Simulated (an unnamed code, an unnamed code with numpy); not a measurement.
# ZrSeS: doping and the phonons, part 2 of 2

Aim: how do added electrons or holes change the phonons of ZrSeS? The cell was relaxed beforehand at this level; its volume lies 11.8 % under that of the starting entry.

unnamed code; DFT LDA, scalar-relativistic, plane waves, PAW.

So far. Step 2 (Tighter thresholds): Little changed from the start: no atom moved by 0.005 Å and no cell edge by 0.1 %. The relaxed cell has a = 3.645, c = 5.817 Å (conventional setting).

## 6. Phonons, charge -0.12 e/cell

input.yaml reads:

```yaml
crystal:
  lattice:
    - [3.6454735525, 0.0, 0.0]
    - [-1.8227367762, 3.1570727053, 0.0]
    - [0.0, 0.0, 5.8171555965]
  atoms:
    - { symbol: Zr, position: [0.0, 0.0, 0.0133424994] }
    - { symbol: Se, position: [0.6666666667, 0.3333333333, 0.7329348125] }
    - { symbol: S, position: [0.3333333333, 0.6666666667, 0.2537226881] }
total_charge: -0.12
kpoints:
  mp_grid: { grid: [12, 12, 6] }
hamiltonian:
  xc: lda
scf:
  occupations: { method: fermi_dirac, width: 0.1 }
  n_extra_bands: 9
output:
  eigenvalues: true
phonons:
  method: dfpt
```

Run with:

```bash
dft run input.yaml --threads 4 --pin off --max-ram 8192MiB --backend cpu --events-out ev --progress --plain --runs-dir out
```

Numbers of over 12 decimals in the logs are rounded to 6 here.

The log of the run:

```text
[...]
Crystal: 3 atoms, lattice volume = 66.950 Å³
Basis set: ecut = 420 eV, 1291 PW (Γ), exchange–correlation on 50×50×80 points (8 copies of the dense FFT grid, shifted against one another)
Bands: 27, of which v1, the nominal top of the filled ones, is band 17 counted from 1 (16 counted from 0)
Symmetry: 6 space group operations
k-points: 242 of 864 (irreducible under 2 space group operations, time reversal used)
[...]
k-point 2: bands = [... 13 lower, 6.0152, 7.2763, 8.8379, 8.8379, 10.1498, 10.1498, 11.1584, 13.9048, ... 6 higher]
  k-point 241: bands = [... 13 lower, 6.0187, 6.5462, 6.9193, 7.3461, 10.6353, 10.9257, 12.1508, 13.5547, ... 6 higher]
[...]
ASR residual: 2.303e-4 → 0.000e0 eV/Å²; symmetrization residual: 4.049e-6 eV/Å²
  ASR residual per site (eV/Å²): 2.30e-4 1.82e-5 7.19e-5
  Γ frequencies (cm⁻¹): 0.00 0.00 0.00 138.25 138.25 227.44 227.44 236.07 318.40
[...]
[key lines of the parts left out:]
SCF converged after 10 iterations
Free energy (F): -10333.536243 eV
Fermi energy:    9.514935 eV
```

The job ended after 59 s (4 threads of Arm Neoverse V2, shared host; peak memory 1.3 GiB; 3.7 min of CPU time).

## 7. Self-consistent run, charge -0.03 e/cell

input.yaml: that of step 6 with these lines changed.

```diff
@@ -9,3 +9,3 @@
     - { symbol: S, position: [0.3333333333, 0.6666666667, 0.2537226881] }
-total_charge: -0.12
+total_charge: -0.03
 kpoints:
@@ -18,4 +18,5 @@
 output:
+  forces: true
+  stress: true
   eigenvalues: true
-phonons:
-  method: dfpt
+  populations: true
```

The log of the run:

```text
[...]
Crystal: 3 atoms, lattice volume = 66.950 Å³
Basis set: ecut = 420 eV, 1291 PW (Γ)
Bands: 27, of which v1, the nominal top of the filled ones, is band 17 counted from 1 (16 counted from 0)
Symmetry: 6 space group operations
[...]
k-points: 100 of 864 (time reversal used)
[...]
k-point 2: bands = [... 13 lower, 6.0045, 7.2886, 8.8453, 8.8453, 10.1208, 10.1208, 11.1349, 13.8897, ... 6 higher]
  k-point 99: bands = [... 13 lower, 5.5340, 6.3514, 6.8879, 6.9008, 10.9909, 11.2293, 11.3405, 14.2410, ... 6 higher]
--- Löwdin populations: 3 sites ---
  site symbol       q [e]
     0     Zr     11.3537
     1     Se     16.2562
     2      S      6.2892
  spilling = 0.003848 (of n_electrons = 34.030000)
[key lines of the parts left out:]
SCF converged after 7 iterations
Free energy (F): -10334.384363 eV
Fermi energy:    9.303175 eV
P = ⅓ Tr σ = -0.1757 GPa (-1.757 kbar)
```

Run time: 4.4 s. Hardware: 4 threads; peak memory 0.51 GiB.

## 8. Phonons, charge -0.03 e/cell

input.yaml: that of step 7 with these lines changed.

```diff
@@ -18,5 +18,4 @@
 output:
-  forces: true
-  stress: true
   eigenvalues: true
-  populations: true
+phonons:
+  method: dfpt
```

The log of the run:

```text
[...]
Crystal: 3 atoms, lattice volume = 66.950 Å³
Basis set: ecut = 420 eV, 1291 PW (Γ), exchange–correlation on 50×50×80 points (8 copies of the dense FFT grid, shifted against one another)
Bands: 27, of which v1, the nominal top of the filled ones, is band 17 counted from 1 (16 counted from 0)
Symmetry: 6 space group operations
k-points: 242 of 864 (irreducible under 2 space group operations, time reversal used)
[...]
k-point 2: bands = [... 13 lower, 6.0044, 7.2886, 8.8453, 8.8453, 10.1207, 10.1207, 11.1349, 13.8897, ... 6 higher]
  k-point 241: bands = [... 13 lower, 6.0143, 6.5559, 6.9163, 7.3531, 10.6142, 10.9109, 12.1137, 13.5382, ... 6 higher]
[...]
ASR residual: 8.313e-5 → 0.000e0 eV/Å²; symmetrization residual: 3.378e-6 eV/Å²
  ASR residual per site (eV/Å²): 8.31e-5 1.87e-5 4.73e-5
  Γ frequencies (cm⁻¹): 0.00 0.00 0.00 127.18 127.18 225.85 225.85 233.89 312.71
[...]
[key lines of the parts left out:]
SCF converged after 11 iterations
Free energy (F): -10334.384366 eV
Fermi energy:    9.303139 eV
```

Run time: 57 s. Hardware: 4 threads; peak memory 1.3 GiB.

## 9. Self-consistent run, charge 0 e/cell

input.yaml: that of step 8 with these lines changed.

```diff
@@ -9,3 +9,2 @@
     - { symbol: S, position: [0.3333333333, 0.6666666667, 0.2537226881] }
-total_charge: -0.03
 kpoints:
@@ -18,4 +17,5 @@
 output:
+  forces: true
+  stress: true
   eigenvalues: true
-phonons:
-  method: dfpt
+  populations: true
```

The log of the run:

```text
[...]
Crystal: 3 atoms, lattice volume = 66.950 Å³
Basis set: ecut = 420 eV, 1291 PW (Γ)
Bands: 26, of which v1, the nominal top of the filled ones, is band 17 counted from 1 (16 counted from 0)
Symmetry: 6 space group operations
[...]
k-points: 100 of 864 (time reversal used)
[...]
k-point 2: bands = [... 13 lower, 6.0012, 7.2912, 8.8461, 8.8461, 10.1134, 10.1134, 11.1287, 13.8852, ... 5 higher]
  k-point 99: bands = [... 13 lower, 5.5343, 6.3554, 6.8875, 6.8988, 10.9826, 11.2241, 11.3364, 14.2340, ... 5 higher]
--- Löwdin populations: 3 sites ---
  site symbol       q [e]
     0     Zr     11.3407
     1     Se     16.2474
     2      S      6.2818
  spilling = 0.003826 (of n_electrons = 34.000000)
[key lines of the parts left out:]
SCF converged after 7 iterations
Free energy (F): -10334.661316 eV
Fermi energy:    9.144590 eV
P = ⅓ Tr σ = -0.0200 GPa (-0.200 kbar)
```

Wall time 4 s (4 threads); peak memory 0.5 GiB.

## 10. Phonons, charge 0 e/cell

input.yaml: that of step 9 with these lines changed.

```diff
@@ -17,5 +17,4 @@
 output:
-  forces: true
-  stress: true
   eigenvalues: true
-  populations: true
+phonons:
+  method: dfpt
```

The log of the run:

```text
[...]
Crystal: 3 atoms, lattice volume = 66.950 Å³
Basis set: ecut = 420 eV, 1291 PW (Γ), exchange–correlation on 50×50×80 points (8 copies of the dense FFT grid, shifted against one another)
Bands: 26, of which v1, the nominal top of the filled ones, is band 17 counted from 1 (16 counted from 0)
Symmetry: 6 space group operations
k-points: 242 of 864 (irreducible under 2 space group operations, time reversal used)
[...]
k-point 2: bands = [... 13 lower, 6.0011, 7.2911, 8.8460, 8.8460, 10.1133, 10.1133, 11.1287, 13.8852, ... 5 higher]
  k-point 241: bands = [... 13 lower, 6.0134, 6.5576, 6.9148, 7.3542, 10.6089, 10.9071, 12.1039, 13.5339, ... 5 higher]
[...]
ASR residual: 1.064e-4 → 0.000e0 eV/Å²; symmetrization residual: 5.155e-6 eV/Å²
  ASR residual per site (eV/Å²): 1.06e-4 7.75e-6 3.06e-5
  Γ frequencies (cm⁻¹): 0.00 0.00 0.00 124.16 124.16 226.44 226.44 232.59 310.09
[...]
[key lines of the parts left out:]
SCF converged after 10 iterations
Free energy (F): -10334.661319 eV
Fermi energy:    9.144538 eV
```

Wall time 56 s (4 threads); peak memory 1.3 GiB.

## 11. Self-consistent run, charge 0.03 e/cell

input.yaml: that of step 10 with these lines changed.

```diff
@@ -9,2 +9,3 @@
     - { symbol: S, position: [0.3333333333, 0.6666666667, 0.2537226881] }
+total_charge: 0.03
 kpoints:
@@ -17,4 +18,5 @@
 output:
+  forces: true
+  stress: true
   eigenvalues: true
-phonons:
-  method: dfpt
+  populations: true
```

The log of the run:

```text
[...]
Crystal: 3 atoms, lattice volume = 66.950 Å³
Basis set: ecut = 420 eV, 1291 PW (Γ)
Bands: 26, of which v1, the nominal top of the filled ones, is band 17 counted from 1 (16 counted from 0)
Symmetry: 6 space group operations
[...]
k-points: 100 of 864 (time reversal used)
[...]
k-point 2: bands = [... 13 lower, 5.9992, 7.2891, 8.8413, 8.8413, 10.1126, 10.1126, 11.1273, 13.8822, ... 5 higher]
  k-point 99: bands = [... 13 lower, 5.5347, 6.3555, 6.8828, 6.8960, 10.9816, 11.2235, 11.3360, 14.2307, ... 5 higher]
--- Löwdin populations: 3 sites ---
  site symbol       q [e]
     0     Zr     11.3322
     1     Se     16.2354
     2      S      6.2730
  spilling = 0.003809 (of n_electrons = 33.970000)
[key lines of the parts left out:]
SCF converged after 8 iterations
Free energy (F): -10334.932785 eV
Fermi energy:    8.964673 eV
P = ⅓ Tr σ = 0.0969 GPa (0.969 kbar)
```

Run time: 4.3 s. Hardware: 4 threads; peak memory 0.51 GiB; 16 s of CPU time.

## 12. Phonons, charge 0.03 e/cell

input.yaml: that of step 11 with these lines changed.

```diff
@@ -18,5 +18,4 @@
 output:
-  forces: true
-  stress: true
   eigenvalues: true
-  populations: true
+phonons:
+  method: dfpt
```

The log of the run:

```text
[...]
Crystal: 3 atoms, lattice volume = 66.950 Å³
Basis set: ecut = 420 eV, 1291 PW (Γ), exchange–correlation on 50×50×80 points (8 copies of the dense FFT grid, shifted against one another)
Bands: 26, of which v1, the nominal top of the filled ones, is band 17 counted from 1 (16 counted from 0)
Symmetry: 6 space group operations
k-points: 242 of 864 (irreducible under 2 space group operations, time reversal used)
[...]
k-point 2: bands = [... 13 lower, 5.9992, 7.2891, 8.8413, 8.8413, 10.1126, 10.1126, 11.1273, 13.8822, ... 5 higher]
  k-point 241: bands = [... 13 lower, 6.0146, 6.5544, 6.9120, 7.3515, 10.6084, 10.9067, 12.1016, 13.5329, ... 5 higher]
[...]
ASR residual: 1.405e-4 → 0.000e0 eV/Å²; symmetrization residual: 7.957e-6 eV/Å²
  ASR residual per site (eV/Å²): 1.40e-4 2.04e-5 1.21e-5
  Γ frequencies (cm⁻¹): 0.00 0.00 0.00 125.98 125.98 227.25 227.25 231.59 308.87
[...]
[key lines of the parts left out:]
SCF converged after 12 iterations
Free energy (F): -10334.932788 eV
Fermi energy:    8.964706 eV
```

Elapsed: 56 s, on 4 threads; peak memory 1.3 GiB.

## 13. Ground state, charge 0.12 e/cell

input.yaml: that of step 12 with these lines changed.

```diff
@@ -9,3 +9,3 @@
     - { symbol: S, position: [0.3333333333, 0.6666666667, 0.2537226881] }
-total_charge: 0.03
+total_charge: 0.12
 kpoints:
@@ -18,4 +18,5 @@
 output:
+  forces: true
+  stress: true
   eigenvalues: true
-phonons:
-  method: dfpt
+  populations: true
```

The log of the run:

```text
[...]
Crystal: 3 atoms, lattice volume = 66.950 Å³
Basis set: ecut = 420 eV, 1291 PW (Γ)
Bands: 26, of which v1, the nominal top of the filled ones, is band 17 counted from 1 (16 counted from 0)
Symmetry: 6 space group operations
[...]
k-points: 100 of 864 (time reversal used)
[...]
k-point 2: bands = [... 13 lower, 5.9953, 7.2799, 8.8215, 8.8215, 10.1166, 10.1166, 11.1279, 13.8747, ... 5 higher]
  k-point 99: bands = [... 13 lower, 5.5365, 6.3518, 6.8657, 6.8886, 10.9857, 11.2263, 11.3388, 14.2246, ... 5 higher]
--- Löwdin populations: 3 sites ---
  site symbol       q [e]
     0     Zr     11.3108
     1     Se     16.1964
     2      S      6.2452
  spilling = 0.003767 (of n_electrons = 33.880000)
[key lines of the parts left out:]
SCF converged after 7 iterations
Free energy (F): -10335.725476 eV
Fermi energy:    8.687688 eV
P = ⅓ Tr σ = 0.4407 GPa (4.407 kbar)
```

Wall time 4.5 s (4 threads); peak memory 0.51 GiB.

## 14. Phonons, charge 0.12 e/cell

input.yaml: that of step 13 with these lines changed.

```diff
@@ -18,5 +18,4 @@
 output:
-  forces: true
-  stress: true
   eigenvalues: true
-  populations: true
+phonons:
+  method: dfpt
```

The log of the run:

```text
[...]
Crystal: 3 atoms, lattice volume = 66.950 Å³
Basis set: ecut = 420 eV, 1291 PW (Γ), exchange–correlation on 50×50×80 points (8 copies of the dense FFT grid, shifted against one another)
Bands: 26, of which v1, the nominal top of the filled ones, is band 17 counted from 1 (16 counted from 0)
Symmetry: 6 space group operations
k-points: 242 of 864 (irreducible under 2 space group operations, time reversal used)
[...]
k-point 2: bands = [... 13 lower, 5.9953, 7.2799, 8.8215, 8.8215, 10.1166, 10.1166, 11.1279, 13.8746, ... 5 higher]
  k-point 241: bands = [... 13 lower, 6.0211, 6.5388, 6.9036, 7.3403, 10.6117, 10.9087, 12.1021, 13.5333, ... 5 higher]
[...]
ASR residual: 3.119e-4 → 0.000e0 eV/Å²; symmetrization residual: 2.967e-5 eV/Å²
  ASR residual per site (eV/Å²): 3.12e-4 1.95e-5 7.00e-5
  Γ frequencies (cm⁻¹): 0.00 0.00 0.00 132.54 132.54 227.63 228.24 228.24 307.46
[...]
[key lines of the parts left out:]
SCF converged after 9 iterations
Free energy (F): -10335.725478 eV
Fermi energy:    8.687682 eV
```

Wall time 55 s (4 threads); peak memory 1.3 GiB; 3.5 min of CPU time.

## 15. Self-consistent run, charge 0.3 e/cell

input.yaml: that of step 14 with these lines changed.

```diff
@@ -9,3 +9,3 @@
     - { symbol: S, position: [0.3333333333, 0.6666666667, 0.2537226881] }
-total_charge: 0.12
+total_charge: 0.3
 kpoints:
@@ -18,4 +18,5 @@
 output:
+  forces: true
+  stress: true
   eigenvalues: true
-phonons:
-  method: dfpt
+  populations: true
```

The log of the run:

```text
[...]
Crystal: 3 atoms, lattice volume = 66.950 Å³
Basis set: ecut = 420 eV, 1291 PW (Γ)
Bands: 26, of which v1, the nominal top of the filled ones, is band 17 counted from 1 (16 counted from 0)
Symmetry: 6 space group operations
[...]
k-points: 100 of 864 (time reversal used)
[...]
k-point 2: bands = [... 13 lower, 5.9879, 7.2623, 8.7852, 8.7852, 10.1244, 10.1244, 11.1289, 13.8604, ... 5 higher]
  k-point 99: bands = [... 13 lower, 5.5400, 6.3475, 6.8324, 6.8746, 10.9932, 11.2317, 11.3442, 14.2127, ... 5 higher]
--- Löwdin populations: 3 sites ---
  site symbol       q [e]
     0     Zr     11.2672
     1     Se     16.1189
     2      S      6.1894
  spilling = 0.003691 (of n_electrons = 33.700000)
[key lines of the parts left out:]
SCF converged after 7 iterations
Free energy (F): -10337.261727 eV
Fermi energy:    8.406637 eV
P = ⅓ Tr σ = 1.2277 GPa (12.277 kbar)
```

Wall time 4.6 s (4 threads); peak memory 0.51 GiB.

## 16. Phonons, charge 0.3 e/cell

input.yaml: that of step 15 with these lines changed.

```diff
@@ -18,5 +18,4 @@
 output:
-  forces: true
-  stress: true
   eigenvalues: true
-  populations: true
+phonons:
+  method: dfpt
```

The log of the run:

```text
[...]
Crystal: 3 atoms, lattice volume = 66.950 Å³
Basis set: ecut = 420 eV, 1291 PW (Γ), exchange–correlation on 50×50×80 points (8 copies of the dense FFT grid, shifted against one another)
Bands: 26, of which v1, the nominal top of the filled ones, is band 17 counted from 1 (16 counted from 0)
Symmetry: 6 space group operations
k-points: 242 of 864 (irreducible under 2 space group operations, time reversal used)
[...]
k-point 2: bands = [... 13 lower, 5.9879, 7.2623, 8.7852, 8.7852, 10.1244, 10.1244, 11.1290, 13.8605, ... 5 higher]
  k-point 241: bands = [... 13 lower, 6.0339, 6.5105, 6.8876, 7.3196, 10.6181, 10.9130, 12.1025, 13.5341, ... 5 higher]
[...]
ASR residual: 2.209e-4 → 0.000e0 eV/Å²; symmetrization residual: 2.868e-5 eV/Å²
  ASR residual per site (eV/Å²): 2.21e-4 7.18e-5 2.01e-5
  Γ frequencies (cm⁻¹): 0.00 0.00 0.00 140.52 140.52 220.01 229.64 229.64 305.34
[...]
[key lines of the parts left out:]
SCF converged after 10 iterations
Free energy (F): -10337.261729 eV
Fermi energy:    8.406642 eV
```

Elapsed: 55 s, on 4 threads; peak memory 1.3 GiB.

## 17. The series

This step: DFT LDA, scalar-relativistic, plane waves, PAW (unnamed code with numpy post-processing).

At the cell of the ground state; adiabatic phonons, no LO-TO term. Series, by row:

| cell charge x on a uniform background (positive: holes) (e/cell) | carriers (cm^-3) | pressure change (GPa) | gap between the band sets (eV) | Fermi level - valence top (eV) | largest force component (eV/Å) | highest Γ mode (cm⁻¹) | lowest optical Γ mode (cm⁻¹) | lowest mode off Γ (cm⁻¹) |
| --- | --- | --- | --- | --- | --- | --- | --- | --- |
| -0.3 | 4.48e21 | -1.595 | 0.328 | 0.7309 | 0.255 | 326.7 | 152 | - |
| -0.12 | 1.79e21 | -0.664 | 0.2829 | 0.487 | 0.1127 | 318.4 | 138.2 | - |
| -0.03 | 4.48e20 | -0.178 | 0.2604 | 0.269 | 0.0327 | 312.7 | 127.2 | - |
| 0 | 0 | -0.022 | 0.2562 | - | 0.0118 | 310.1 | 124.2 | - |
| 0.03 | 4.48e20 | 0.094 | 0.2623 | -0.0648 | 0.0293 | 308.9 | 126 | - |
| 0.12 | 1.79e21 | 0.438 | 0.2909 | -0.321 | 0.1057 | 307.5 | 132.5 | - |
| 0.3 | 4.48e21 | 1.225 | 0.3445 | -0.5638 | 0.2372 | 305.3 | 140.5 | - |

The frequency by cell charge x on a uniform background (positive: holes):

| cell charge x on a uniform background (positive: holes) (e/cell) | highest Γ mode (cm⁻¹) | lowest optical Γ mode (cm⁻¹) |
| --- | --- | --- |
| -0.300 | 327 | 152 |
| -0.120 | 318 | 138 |
| -0.030 | 313 | 127 |
| 0.000 | 310 | 124 |
| 0.030 | 309 | 126 |
| 0.120 | 308 | 132 |
| 0.300 | 305 | 140 |

## 18. What came out

```json
{
  "cell charge x on a uniform background (positive: holes) (e/cell), first and last": "-0.3 and 0.3",
  "pressure change (GPa), first and last": "-1.595 and 1.225",
  "gap between the band sets (eV), first and last": "0.328 and 0.3445",
  "Fermi level - valence top (eV), first and last": "0.7309 and -0.5638",
  "largest force component (eV/Å), first and last": "0.255 and 0.2372",
  "highest Γ mode (cm⁻¹), first and last": "326.7 and 305.3",
  "lowest optical Γ mode (cm⁻¹), first and last": "152 and 140.5"
}
```

What this shows: With electrons at 4.5e21 cm⁻³ the highest zone-centre frequency rises by 5.4 %. With holes at 4.5e21 cm⁻³ the highest zone-centre frequency falls by 1.5 %. The highest zone-centre frequency goes from 310 to 305 cm⁻¹ at the last point. Frequencies are ranked by size, not followed by pattern, so where modes cross a single mode can soften far more than these figures show. In the members of the series only the zone centre was solved for the phonons. The ions stay at the places of the neutral crystal. The added charge is neutralised by a uniform background, so no dopant atoms are present, and the pressure of such a cell depends on that convention. Spin–orbit coupling is left out, which can shift and split bands of the heavier elements.

[Launcher and loader lines and one remark on files are left out of these logs.]

[Logs are printed without paths, hosts, clocks, repeated set-up lines and the standing remarks that a program may print on its own settings, such as how far it seeks lower states.]

[Hosts, paths, dates, database ids (printed as entryN), source tags and the programs' standing remarks are cut or masked in the printed files.]
